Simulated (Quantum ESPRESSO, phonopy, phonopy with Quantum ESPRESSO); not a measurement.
# Grüneisen parameters and expansion of LiH (Fm-3m), part 2 of 2

Aim: how the vibrations of LiH shift with volume, and the expansion that follows.

Experimental results on record:
- heat capacity C_P per formula unit 28.1 J/mol/K and bulk modulus 33.7 GPa near room temperature (given in “High-Throughput Prediction of Finite-Temperature Properties using the Quasi-Harmonic Approximation”, 2016, arXiv:1603.06924)

Quantum ESPRESSO 7.5; DFT LDA, scalar-relativistic, plane waves, GBRV ultrasoft pseudopotentials.

So far. Step 16 (Phonons, V/V0 0.98): The time given is that of the 2 pw.x runs on displaced cells behind this step, not all of which are shown. Step 17 (Self-consistent run, V/V0 1.04): The run ends at a pressure of -1.54 GPa.

The database entry behind the starting cell differs from later determinations by our own check (the deuteride, about 0.2 % short), so it need not match the best structure at ambient conditions.

## (18) Born charges and dielectric tensor

The input, ph.in:

```
phonons
 &inputph
    prefix='x',
    outdir='./tmp',
    fildyn='x.dyn',
    tr2_ph=1.0d-18,
    epsil=.true.,
 /
0.000000000 0.000000000 0.000000000
```

The input, scf.in:

```
 &control
    calculation='scf',
    prefix='x',
    outdir='./tmp',
    pseudo_dir='./pseudo',
    tprnfor=.true.,
    tstress=.true.,
 /
 &system
    ibrav=0,
    nat=2,
    ntyp=2,
    ecutwfc=45.0,
    ecutrho=270.0,
    occupations='fixed',
    nbnd=4,
 /
 &electrons
    conv_thr=1.0d-12,
    mixing_beta=0.7,
    electron_maxstep=100,
 /
ATOMIC_SPECIES
 Li      6.9400  Li.upf
 H       1.0080  H.upf
CELL_PARAMETERS angstrom
     0.000000000    1.981869067    1.981869067
     1.981869067    0.000000000    1.981869067
     1.981869067    1.981869067    0.000000000
ATOMIC_POSITIONS crystal
 Li     0.000000000   0.000000000   0.000000000
 H      0.500000000   0.500000000   0.500000000
K_POINTS automatic
 8 8 8 0 0 0
```

On the command line:

```bash
$ OMP_NUM_THREADS=1 mpirun -n 8 ph.x -nk 8 -in ph.in > ph.out
```

Wall time 3.1 s (8 MPI ranks of Arm Neoverse V2, shared host); 24 s of CPU time.

ε∞:

```
5.06 0.00 0.00
0.00 5.06 0.00
0.00 0.00 5.06
```

The Born charges sum to zero within 0.014 e; the rest is removed before use. Acoustic frequencies in this log differ from zero by the error of the sum rule, which ph.x does not impose.

## (19) A displaced supercell

System of this step: LiH. The cell holds 128 atoms: 64 Li and 64 H. Cell: a = 11.211 Å, b = 11.211 Å, c = 11.211 Å, α = 60.0°, β = 60.0°, γ = 60.0°. It derives from LiH, repeated 4×4×4.

The input, disp-00001.in:

```
 &control
    calculation='scf',
    prefix='x',
    outdir='./tmp',
    pseudo_dir='./pseudo',
    tprnfor=.true.,
    disk_io='none',
 /
 &system
    ibrav=0,
    nat=128,
    ntyp=2,
    ecutwfc=45.0,
    ecutrho=270.0,
    occupations='fixed',
    nbnd=130,
 /
 &electrons
    conv_thr=1.0d-11,
    mixing_beta=0.7,
    electron_maxstep=100,
 /
ATOMIC_SPECIES
 Li      6.9400  Li.upf
 H       1.0080  H.upf
CELL_PARAMETERS angstrom
     0.000000000    7.927476268    7.927476268
     7.927476268    0.000000000    7.927476268
     7.927476268    7.927476268    0.000000000
ATOMIC_POSITIONS crystal
 Li     0.001783939   0.000000000   0.000000000
 Li     0.250000000   0.000000000   0.000000000
 Li     0.500000000   0.000000000   0.000000000
 Li     0.750000000   0.000000000   0.000000000
 Li     0.000000000   0.250000000   0.000000000
 Li     0.250000000   0.250000000   0.000000000
 Li     0.500000000   0.250000000   0.000000000
 Li     0.750000000   0.250000000   0.000000000
 Li     0.000000000   0.500000000   0.000000000
 Li     0.250000000   0.500000000   0.000000000
 Li     0.500000000   0.500000000   0.000000000
 Li     0.750000000   0.500000000   0.000000000
 Li     0.000000000   0.750000000   0.000000000
 Li     0.250000000   0.750000000   0.000000000
 Li     0.500000000   0.750000000   0.000000000
 Li     0.750000000   0.750000000   0.000000000
 Li     0.000000000   0.000000000   0.250000000
 Li     0.250000000   0.000000000   0.250000000
 Li     0.500000000   0.000000000   0.250000000
 Li     0.750000000   0.000000000   0.250000000
 Li     0.000000000   0.250000000   0.250000000
 Li     0.250000000   0.250000000   0.250000000
 Li     0.500000000   0.250000000   0.250000000
 Li     0.750000000   0.250000000   0.250000000
 Li     0.000000000   0.500000000   0.250000000
 Li     0.250000000   0.500000000   0.250000000
 Li     0.500000000   0.500000000   0.250000000
 Li     0.750000000   0.500000000   0.250000000
 Li     0.000000000   0.750000000   0.250000000
 Li     0.250000000   0.750000000   0.250000000
[... 92 atom lines left out ...]
 H      0.625000000   0.625000000   0.875000000
 H      0.875000000   0.625000000   0.875000000
 H      0.125000000   0.875000000   0.875000000
 H      0.375000000   0.875000000   0.875000000
 H      0.625000000   0.875000000   0.875000000
 H      0.875000000   0.875000000   0.875000000
K_POINTS automatic
 2 2 2 0 0 0
```

On the command line:

```bash
$ OMP_NUM_THREADS=1 mpirun -n 4 pw.x -nk 4 -in disp-00001.in > disp-00001.out
```

Elapsed: 10 min, on 4 MPI ranks.

## (20) Lattice dynamics at this volume, V/V0 1.04

This step: DFT LDA, scalar-relativistic, plane waves, GBRV ultrasoft pseudopotentials (phonopy with Quantum ESPRESSO 4.10.0 / 7.5).

Wall time 11 min (8 threads).

No mode is imaginary beyond numerical noise along the path. The highest zone-centre mode (no LO–TO term) moved by -5.9 % for a volume change of +4.0 %.

The time given is that of the 2 pw.x runs on displaced cells behind this step, not all of which are shown.

## (21) Self-consistent run, V/V0 1.06

This step: DFT LDA, scalar-relativistic, plane waves, GBRV ultrasoft pseudopotentials (Quantum ESPRESSO 7.5).

System of this step: LiH. Symmetry: Fm-3m, No. 225, cubic system. Conventional cell: a = 3.989 Å, b = 3.989 Å, c = 3.989 Å, α = 90.00°, β = 90.00°, γ = 90.00°. Nearest to Li lie 6 H at 1.99 Å. Nearest to H lie 6 Li at 1.99 Å. Farther neighbours are not listed.

scf.in: that of step 18 with these lines changed.

```diff
@@ -26,5 +26,5 @@
 CELL_PARAMETERS angstrom
-     0.000000000    1.981869067    1.981869067
-     1.981869067    0.000000000    1.981869067
-     1.981869067    1.981869067    0.000000000
+     0.000000000    1.994492777    1.994492777
+     1.994492777    0.000000000    1.994492777
+     1.994492777    1.994492777    0.000000000
 ATOMIC_POSITIONS crystal
```

On the command line:

```bash
$ OMP_NUM_THREADS=1 mpirun -n 8 pw.x -nk 8 -in scf.in > scf.out
```

Elapsed: 0.89 s, on 8 MPI ranks; 6.3 s of CPU time.

The run ends at a pressure of -2.19 GPa.

## (22) Born charges and dielectric tensor

ph.in is that of step 18.

scf.in is that of step 21.

On the command line:

```bash
$ OMP_NUM_THREADS=1 mpirun -n 8 ph.x -nk 8 -in ph.in > ph.out
```

The job ended after 3.1 s (8 MPI ranks; 24 s of CPU time).

ε∞:

```
5.00 0.00 0.00
0.00 5.00 0.00
0.00 0.00 5.00
```

The Born charges sum to zero within 0.013 e; the rest is removed before use. Acoustic frequencies in this log differ from zero by the error of the sum rule, which ph.x does not impose.

## (23) Forces on a displaced cell

System of this step: LiH. The cell holds 128 atoms: 64 Li and 64 H. Its edges and angles: a = 11.283 Å, b = 11.283 Å, c = 11.283 Å, α = 60.0°, β = 60.0°, γ = 60.0°. It derives from LiH, repeated 4×4×4.

disp-00001.in: that of step 19 with these lines changed.

```diff
@@ -26,7 +26,7 @@
 CELL_PARAMETERS angstrom
-     0.000000000    7.927476268    7.927476268
-     7.927476268    0.000000000    7.927476268
-     7.927476268    7.927476268    0.000000000
+     0.000000000    7.977971109    7.977971109
+     7.977971109    0.000000000    7.977971109
+     7.977971109    7.977971109    0.000000000
 ATOMIC_POSITIONS crystal
- Li     0.001783939   0.000000000   0.000000000
+ Li     0.001772648   0.000000000   0.000000000
  Li     0.250000000   0.000000000   0.000000000
```

On the command line:

```bash
$ OMP_NUM_THREADS=1 mpirun -n 4 pw.x -nk 4 -in disp-00001.in > disp-00001.out
```

Run time: 11 min. Hardware: 4 MPI ranks; 43 min of CPU time.

## (24) Phonons, V/V0 1.06

This step: DFT LDA, scalar-relativistic, plane waves, GBRV ultrasoft pseudopotentials (phonopy with Quantum ESPRESSO 4.10.0 / 7.5).

Elapsed: 11 min, on 8 threads.

Phonopy, LO-TO term from ph.x's tensors. Phonon branches along the path, in cm⁻¹:

| point | branch 1 | branch 2 | branch 3 | branch 4 | branch 5 | branch 6 |
| --- | --- | --- | --- | --- | --- | --- |
| Γ | 0 | 0 | 0 | 589 | 589 | 1052 |
| halfway | 248 | 248 | 333 | 712 | 712 | 1038 |
| X | 317 | 317 | 416 | 807 | 807 | 1003 |
| halfway | 316 | 340 | 410 | 808 | 842 | 990 |
| U | 310 | 389 | 392 | 806 | 912 | 949 |
| jump to K | 310 | 389 | 392 | 806 | 912 | 949 |
| halfway | 220 | 274 | 379 | 748 | 750 | 1040 |
| Γ | 0 | 0 | 0 | 589 | 589 | 1052 |
| halfway | 204 | 204 | 353 | 720 | 720 | 1057 |
| L | 277 | 277 | 515 | 778 | 778 | 1032 |
| halfway | 298 | 328 | 458 | 798 | 849 | 994 |
| W | 351 | 375 | 375 | 862 | 912 | 912 |
| halfway | 334 | 338 | 404 | 837 | 843 | 977 |
| X | 317 | 317 | 416 | 807 | 807 | 1003 |

No mode is imaginary beyond numerical noise along the path. The highest zone-centre mode (no LO–TO term) moved by -8.7 % for a volume change of +6.0 %.

The time given is that of the 2 pw.x runs on displaced cells behind this step, not all of which are shown.

## (25) Self-consistent run, V/V0 1.085

This step: DFT LDA, scalar-relativistic, plane waves, GBRV ultrasoft pseudopotentials (Quantum ESPRESSO 7.5).

System of this step: LiH. It takes space group Fm-3m (No. 225, cubic). Conventional cell: a = 4.020 Å, b = 4.020 Å, c = 4.020 Å, α = 90.00°, β = 90.00°, γ = 90.00°. Nearest to Li lie 6 H at 2.01 Å. Nearest to H lie 6 Li at 2.01 Å. Farther neighbours are not listed.

scf.in: that of step 22 with these lines changed.

```diff
@@ -26,5 +26,5 @@
 CELL_PARAMETERS angstrom
-     0.000000000    1.994492777    1.994492777
-     1.994492777    0.000000000    1.994492777
-     1.994492777    1.994492777    0.000000000
+     0.000000000    2.010051072    2.010051072
+     2.010051072    0.000000000    2.010051072
+     2.010051072    2.010051072    0.000000000
 ATOMIC_POSITIONS crystal
```

On the command line:

```bash
$ OMP_NUM_THREADS=1 mpirun -n 8 pw.x -nk 8 -in scf.in > scf.out
```

Elapsed: 0.92 s, on 8 MPI ranks.

The run ends at a pressure of -2.93 GPa.

## (26) Born charges and dielectric tensor

ph.in is that of step 22.

scf.in is that of step 25.

On the command line:

```bash
$ OMP_NUM_THREADS=1 mpirun -n 8 ph.x -nk 8 -in ph.in > ph.out
```

The job ended after 3.5 s (8 MPI ranks).

The Born charges sum to zero within 0.012 e; the rest is removed before use. Acoustic frequencies in this log differ from zero by the error of the sum rule, which ph.x does not impose.

## (27) Forces on a displaced cell

System of this step: LiH. The cell holds 128 atoms: 64 Li and 64 H. Its edges and angles: a = 11.371 Å, b = 11.371 Å, c = 11.371 Å, α = 60.0°, β = 60.0°, γ = 60.0°. It derives from LiH, repeated 4×4×4.

disp-00001.in: that of step 23 with these lines changed.

```diff
@@ -26,7 +26,7 @@
 CELL_PARAMETERS angstrom
-     0.000000000    7.977971109    7.977971109
-     7.977971109    0.000000000    7.977971109
-     7.977971109    7.977971109    0.000000000
+     0.000000000    8.040204287    8.040204287
+     8.040204287    0.000000000    8.040204287
+     8.040204287    8.040204287    0.000000000
 ATOMIC_POSITIONS crystal
- Li     0.001772648   0.000000000   0.000000000
+ Li     0.001758927   0.000000000   0.000000000
  Li     0.250000000   0.000000000   0.000000000
```

On the command line:

```bash
$ OMP_NUM_THREADS=1 mpirun -n 4 pw.x -nk 4 -in disp-00001.in > disp-00001.out
```

Elapsed: 11 min, on 4 MPI ranks; 44 min of CPU time.

## (28) Lattice dynamics at this volume, V/V0 1.085

This step: DFT LDA, scalar-relativistic, plane waves, GBRV ultrasoft pseudopotentials (phonopy with Quantum ESPRESSO 4.10.0 / 7.5).

Elapsed: 11 min, on 8 threads.

No mode is imaginary beyond numerical noise along the path. The highest zone-centre mode (no LO–TO term) moved by -12.3 % for a volume change of +8.5 %.

The time given is that of the 2 pw.x runs on displaced cells behind this step, not all of which are shown.

## (29) Mode Grüneisen parameters

This step: DFT LDA, scalar-relativistic, plane waves, GBRV ultrasoft pseudopotentials (phonopy 4.10.0).

This step gave:

* share of modes with a negative Grüneisen parameter: 0

Mean Grüneisen, by row:

| T (K) | heat-capacity-weighted mean | root mean square |
| --- | --- | --- |
| 50 | 1.004 | 1.052 |
| 100 | 1.069 | 1.093 |
| 200 | 1.073 | 1.09 |
| 300 | 1.061 | 1.077 |
| 500 | 1.041 | 1.059 |
| 800 | 1.029 | 1.048 |

Table of mean mode Grueneisen parameter by wavenumber:

```csv
wavenumber (cm⁻¹),mean mode Grueneisen parameter
18,-
55,0.731
92,0.87
128,0.935
165,0.944
202,1.02
238,1.06
275,1.09
312,1.13
348,1.06
385,1.08
422,1.12
459,1.04
495,0.892
532,0.824
569,-
605,-
642,1.49
679,1.44
715,1.37
752,1.29
789,1.21
825,1.14
862,1.05
899,0.962
936,0.897
972,0.833
1009,0.779
1046,0.725
1082,0.675
```

Volume series, by row:

| V/V0 | V (Å³/atom) | pressure (GPa) | E - E0 (meV/atom) | gap (eV) | zero-point energy (meV/atom) | lowest on the path (cm⁻¹) | highest at Gamma without the LO-TO term (cm⁻¹) |
| --- | --- | --- | --- | --- | --- | --- | --- |
| 0.98 | 7.335 | 0.788 | 0.35 | 2.518 | 119.7 | 0.1 | 665.2 |
| 1 | 7.485 | -0.058 | 0 | 2.54 | 117.4 | 0.1 | 645.5 |
| 1.02 | 7.635 | -0.833 | 0.414 | 2.561 | 115.1 | 0.1 | 626.3 |
| 1.04 | 7.784 | -1.544 | 1.521 | 2.58 | 112.9 | 0.1 | 607.5 |
| 1.06 | 7.934 | -2.195 | 3.26 | 2.598 | 110.8 | 0.1 | 589 |
| 1.085 | 8.121 | -2.934 | 6.233 | 2.62 | 108.2 | 0.1 | 566.4 |

Optical frequency at Gamma without the LO-TO term, mode 4 against V/V0:

```csv
V/V0,"optical frequency at Gamma without the LO-TO term, mode 4 (cm⁻¹)"
0.9800,665
1.0000,646
1.0200,626
1.0400,608
1.0600,589
1.0850,566
```

Grüneisen at points, by row:

| point | branch | frequency (cm⁻¹) | mode Grüneisen parameter |
| --- | --- | --- | --- |
| Γ | 4 | 645.5 | 1.51 |
| Γ | 6 | 1091 | 0.63 |
| X | 1 | 336 | 0.93 |
| X | 3 | 449.7 | 1.28 |
| X | 4 | 856.9 | 1.02 |
| X | 6 | 1046 | 0.74 |
| U | 1 | 332.1 | 1.11 |
| U | 2 | 411.1 | 0.94 |
| U | 3 | 422.1 | 1.21 |
| U | 4 | 858.2 | 1.05 |
| U | 5 | 959.6 | 0.87 |
| U | 6 | 994.1 | 0.8 |
| K | 1 | 332.1 | 1.11 |
| K | 2 | 411.1 | 0.94 |
| K | 3 | 422.1 | 1.21 |
| K | 4 | 858.2 | 1.05 |
| K | 5 | 959.6 | 0.87 |
| K | 6 | 994.1 | 0.8 |
| L | 1 | 298.6 | 1.25 |
| L | 3 | 538.9 | 0.78 |
| L | 4 | 833.2 | 1.16 |
| L | 6 | 1075 | 0.7 |
| W | 1 | 372.9 | 1.03 |
| W | 2 | 401.8 | 1.13 |
| W | 4 | 911.8 | 0.95 |
| W | 5 | 958.1 | 0.86 |

## (30) Quasi-harmonic fit by phonopy

Energy (each curve on its own zero) against volume; values in meV/atom:

| volume (Å³/atom) | static | F at 0 K | F at 300 K | F at 600 K |
| --- | --- | --- | --- | --- |
| 7.335 | 0.35 | 6.05 | 7.04 | 9.92 |
| 7.485 | 0 | 3.37 | 3.98 | 5.75 |
| 7.635 | 0.41 | 1.52 | 1.75 | 2.39 |
| 7.784 | 1.52 | 0.43 | 0.27 | -0.23 |
| 7.934 | 3.26 | 0.02 | -0.55 | -2.2 |
| 8.121 | 6.23 | 0.39 | -0.72 | -3.85 |

Phonopy-qha, vinet fit of F(V) at each temperature; no electronic free energy. Qha vinet, by row:

```csv
T (K),fitted volume (Å³/atom),alpha_V (1e-6/K),B_T (GPa),C_P (J/mol-atom/K),Grueneisen
75,7.956,10.28,34.95,1.375,1.248
100,7.959,21.1,34.84,2.947,1.186
125,7.964,33.05,34.66,4.653,1.178
150,7.972,44.72,34.42,6.298,1.179
175,7.982,55.82,34.13,7.848,1.178
200,7.994,66.39,33.79,9.316,1.176
225,8.008,76.53,33.4,10.71,1.173
250,8.025,86.28,32.97,12.04,1.17
```

Table of volume expansion coefficient, phonopy-qha, Vinet by temperature:

| temperature (K) | volume expansion coefficient, phonopy-qha, Vinet (1e-6/K) |
| --- | --- |
| 75.0 | 10.3 |
| 100.0 | 21.1 |
| 125.0 | 33.0 |
| 150.0 | 44.7 |
| 175.0 | 55.8 |
| 200.0 | 66.4 |
| 225.0 | 76.5 |
| 250.0 | 86.3 |

## (31) What came out

```json
{
 "mean mode Grüneisen parameter at 300 K": "1.06"
}
```

In words: From the first temperature shown only one computed volume lies above the fitted minimum, so the fit rests on its edge. The table stops at 250 K because beyond it the fitted volume comes within 1 % of the largest computed cell, where the fit loses its support. The heat-capacity-weighted Grüneisen parameter goes from 1.00 at 50 K to 1.03 at 800 K. Weighting γ by the density of states and each mode's heat capacity at 300 K, modes below 370 cm⁻¹ give about 52 % of the sum of γC that drives the expansion, those up to 750 cm⁻¹ 26 % and the rest 22 %. Among the labelled points γ is largest for branch 4 at Γ (646 cm⁻¹, 1.5) and smallest for branch 6 at Γ (1091 cm⁻¹, 0.63).

[Logs are printed without paths, hosts, clocks, repeated set-up lines and the standing remarks that a program may print on its own settings, such as how far it seeks lower states.]

[Hosts, paths, dates, database ids (printed as entryN), source tags and the programs' standing remarks are cut or masked in the printed files.]

[A step with changed settings may run another functional than the one named; its input shows which.]

[Pressures of single members of a volume series are the stress at the run's cutoff; with an incomplete basis they can lie off −dE/dV of the same runs, and they are not shown converged.]
